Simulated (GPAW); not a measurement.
**ZnO (zincite): what the settings do to the optical spectrum**

How far do the settings move the optical read-outs of ZnO (zincite)?

Calculated with GPAW 26.7.0; DFT, PBE, plane-wave PAW (GPAW data sets), scalar-relativistic, RPA, optical limit.

This is a report of a sequence of runs, with most program output left out.

### 1. Starting point

Symmetry: P6_3mc, No. 186, hexagonal system. The conventional cell has a = 3.249 Å, b = 3.249 Å, c = 5.206 Å, α = 90.00°, β = 90.00°, γ = 120.00°. Nearest to Zn lie 4 O at 1.97 to 1.98 Å. Nearest to O lie 4 Zn at 1.97 to 1.98 Å. Farther neighbours and most contacts between anions are not listed.

### 2. Ground state

First the ground state: is it a metal or has it a gap?

This step: DFT, PBE, plane-wave PAW (GPAW data sets), scalar-relativistic, ground state (GPAW 26.7.0).

Input file gs.py:

```python
from ase import Atoms
from ase.dft.bandgap import bandgap
from gpaw import GPAW, PW, FermiDirac

atoms = Atoms(['Zn', 'Zn', 'O', 'O'],
              cell=[[3.249308000000, 0.000000000000, 0.000000000000],
                    [-1.624654000000, 2.813983272700, 0.000000000000],
                    [0.000000000000, 0.000000000000, 5.205709000000]],
              scaled_positions=[[0.666666666700, 0.333333333300, 0.000000000000],
                                [0.333333333300, 0.666666666700, 0.500000000000],
                                [0.333333333300, 0.666666666700, 0.879010000000],
                                [0.666666666700, 0.333333333300, 0.379010000000]],
              pbc=[True, True, True])
atoms.calc = GPAW(mode=PW(550), xc='PBE', kpts={'size': (9, 9, 5), 'gamma': True},
                  occupations=FermiDirac(0.05), maxiter=150, txt='gs.txt')
print('energy (eV)', atoms.get_potential_energy())
print('Fermi level (eV)', atoms.calc.get_fermi_level())
print('valence electrons', atoms.calc.get_number_of_electrons())
print('gap (eV)', bandgap(atoms.calc, output=None)[0])
print('direct gap (eV)', bandgap(atoms.calc, direct=True, output=None)[0])
atoms.calc.write('gs.gpw')
```

Started as:

```console
> OMP_NUM_THREADS=1 python gs.py
```

The job ended after 35 s (1 thread of Arm Neoverse V2, shared host; peak memory 0.18 GiB).

Numbers from this step:

- energy: -18.09 eV
- Fermi energy: 4.352 eV
- gap on the k-mesh: 0.7837 eV
- direct gap on the mesh: 0.7837 eV
- electrons: 36

There is a gap, 0.78 eV on this mesh (points off the mesh can give less), so no carriers' term is needed.

### 3. Bands for the response

At the fixed density, many empty bands are solved on the mesh of the response, since the spectrum sums over them.

This step: DFT, PBE, plane-wave PAW (GPAW data sets), scalar-relativistic, bands at fixed density (GPAW 26.7.0).

Input file nscf.py:

```python
from ase.dft.bandgap import bandgap
from gpaw import GPAW, FermiDirac

calc = GPAW('gs.gpw').fixed_density(kpts={'size': (12, 12, 7), 'gamma': True}, nbands=52, convergence={'bands': 46},
                                    occupations=FermiDirac(0.001), txt='nscf.txt')
print('gap (eV)', bandgap(calc, output=None)[0])
print('direct gap (eV)', bandgap(calc, direct=True, output=None)[0])
print('top band over the Fermi level (eV)', min(calc.get_eigenvalues(kpt=k)[45] for k in range(len(calc.get_ibz_k_points()))) - calc.get_fermi_level())
calc.write('full.gpw', mode='all')
```

Started as:

```console
> OMP_NUM_THREADS=1 python nscf.py
```

Wall time 3.6 min (1 thread); peak memory 0.32 GiB.

### 4. Dielectric function, RPA

Local fields let the induced charge screen the field inside the cell, which as a rule lowers ε, most along directions where the density is uneven.

This step: DFT, PBE, plane-wave PAW (GPAW data sets), scalar-relativistic, RPA, optical limit (GPAW 26.7.0).

Input file df.py:

```python
from gpaw.response.df import DielectricFunction

df = DielectricFunction('full.gpw', frequencies={'type': 'nonlinear', 'domega0': 0.03, 'omega2': 8},
                        ecut=70,
                        eta=0.12,
                        nbands=46,
                        txt='df.txt')
for direction in ['x', 'z']:
    df.get_dielectric_function(xc='RPA', direction=direction, filename=f'df_{direction}.csv')
```

Started as:

```console
> OMP_NUM_THREADS=1 python df.py
```

Wall time 28 s (1 thread); peak memory 0.34 GiB.

Read-outs, printed or worked out from the files:

```
electronic dielectric constant ε∞, mean over x, y and z (by symmetry where fewer were run) : 5.33
```

The Im ε has structure finer than the step of the table below, so its rows give means over 0.25 eV, whole bins alone (the curve runs from 0 to 14.0 eV). Peaks (eV: height): E ∥ x 1.382: 2.43, 1.804: 2.47, 2.663: 2.28, 6.021: 2.69, 7.210: 2.79, 10.306: 4.16, 11.944: 3.29; E ∥ z 1.486: 2.85, 5.918: 3.29, 6.930: 3.47, 8.087: 2.76, 10.735: 3.43, 12.181: 4.13, 13.686: 4.00.

Sum at mesh points, not converged in k; values under the direct gap are tails of Lorentzian lines. Im ε against photon energy; means over each step:

```tsv
photon energy (eV)	E ∥ x	E ∥ z
0.25	0.0980	0.0736
0.50	0.381	0.245
0.75	1.53	1.15
1.00	0.851	1.04
1.25	1.49	1.01
1.50	1.76	2.34
1.75	2.04	1.78
2.00	1.28	1.38
2.25	1.40	1.60
2.50	2.09	2.33
2.75	1.77	1.87
3.00	0.911	0.968
3.25	1.60	1.62
3.50	1.93	2.33
3.75	1.49	1.48
4.00	1.27	1.40
4.25	1.46	1.36
4.50	1.65	1.96
4.75	1.68	1.70
5.00	1.75	1.90
5.25	1.70	1.58
5.50	1.48	1.28
5.75	2.06	2.19
6.00	2.64	2.92
6.25	2.38	1.99
6.50	2.35	2.54
6.75	2.59	2.98
7.00	2.73	3.21
7.25	2.66	2.77
7.50	2.19	2.56
7.75	2.09	2.01
8.00	2.21	2.43
8.25	1.85	2.32
8.50	1.99	2.26
8.75	2.01	2.28
9.00	2.17	2.38
9.25	2.38	2.64
9.50	2.67	2.29
9.75	3.07	2.09
10.00	3.57	1.94
10.25	4.06	2.34
10.50	3.84	2.86
10.75	3.85	3.31
11.00	3.72	2.87
11.25	3.27	2.95
11.50	2.91	2.91
11.75	3.06	3.19
12.00	3.22	3.64
12.25	3.00	4.02
12.50	2.93	3.93
12.75	3.01	3.65
13.00	2.90	3.74
13.25	2.76	3.37
13.50	2.81	3.46
13.75	3.06	3.80
```

### 5. ALDA kernel with scissors of 2 eV

ALDA on top of RPA lets exchange and correlation respond too.

This step: DFT, PBE, plane-wave PAW (GPAW data sets), scalar-relativistic, linear-response TDDFT with the ALDA kernel, optical limit (GPAW 26.7.0).

Changes to df.py since step 4:

```diff
@@ -6,4 +6,5 @@
                         nbands=46,
+                        eshift=2,
                         txt='df.txt')
 for direction in ['x', 'z']:
-    df.get_dielectric_function(xc='RPA', direction=direction, filename=f'df_{direction}.csv')
+    df.get_dielectric_function(xc='ALDA', direction=direction, filename=f'df_{direction}.csv')
```

Started as:

```console
> OMP_NUM_THREADS=1 python df.py
```

The job ended after 33 s (1 thread; peak memory 0.71 GiB).

This step gave:

- electronic dielectric constant ε∞, mean over x, y and z (by symmetry where fewer were run): 3.940
- main peak of Im epsilon, first axis: 12.31 eV

The Im ε, E ∥ x has structure finer than the step of the table below, so its rows give means over 0.5 eV, whole bins alone (the curve runs from 0 to 14.0 eV). Peaks (eV: height): base run 1.38: 2.43, 1.80: 2.47, 2.66: 2.28, 6.02: 2.69, 7.21: 2.79, 10.31: 4.16, 11.94: 3.29; ALDA kernel with scissors of 2 eV 3.38: 2.50, 3.81: 2.53, 4.65: 2.36, 5.47: 2.09, 7.97: 2.86, 9.09: 2.92, 12.34: 4.28.

The runs together, line E ∥ x. Im ε, E ∥ x against photon energy; means over each step:

```tsv
photon energy (eV)	base run	ALDA kernel with scissors of 2 eV
0.5	0.541	0.0103
1.0	1.12	0.0231
1.5	1.82	0.0442
2.0	1.54	0.0967
2.5	1.96	0.599
3.0	1.15	1.18
3.5	1.82	1.89
4.0	1.33	1.60
4.5	1.64	2.05
5.0	1.72	1.22
5.5	1.59	1.91
6.0	2.52	1.40
6.5	2.39	1.74
7.0	2.69	1.83
7.5	2.24	1.71
8.0	2.11	2.69
8.5	1.93	2.55
9.0	2.18	2.85
9.5	2.70	2.33
10.0	3.58	2.20
10.5	3.89	2.04
11.0	3.69	2.30
11.5	2.98	2.87
12.0	3.17	3.78
12.5	2.96	4.00
13.0	2.89	3.76
13.5	2.85	3.05
```

ε∞ goes from 5.33 to 3.94, at about the same cost with the bands' step included (this step alone took 33 s, against 28 s). Kernel and scissors change together here, so their effects are mixed.

### 6. What came out

- electronic dielectric constant ε∞, mean over x, y and z (by symmetry where fewer were run) (RPA): 5.33

What this shows: ε∞ moves in “ALDA kernel with scissors of 2 eV” (-26 %). On the mesh the gap is 0.78 eV and the least direct gap 0.78 eV. In the base spectrum excitons and phonon-assisted transitions are missing; PBE gaps are as a rule too small, which pulls the onset down and ε∞ up. In this version of GPAW the matrix elements of the optical limit are incomplete, which can lower ε − 1 by up to a tenth where first-row anions or d states rule, and shift it by more in d metals. In the base run the sum runs over mesh points 0.19 Å⁻¹ apart with no interpolation, so peaks are partly noise of the mesh; over so small a direct gap single mesh points weigh heavily, so ε∞, n and their changes from run to run can be far off.

[Machine, clock and banner lines and Python warnings are left out of the logs.]

[Logs are printed without paths, hosts, clocks, repeated set-up lines and the standing remarks that a program may print on its own settings, such as how far it seeks lower states.]

[Hosts, paths, dates, database ids (printed as entryN), source tags and the programs' standing remarks are cut or masked in the printed files.]
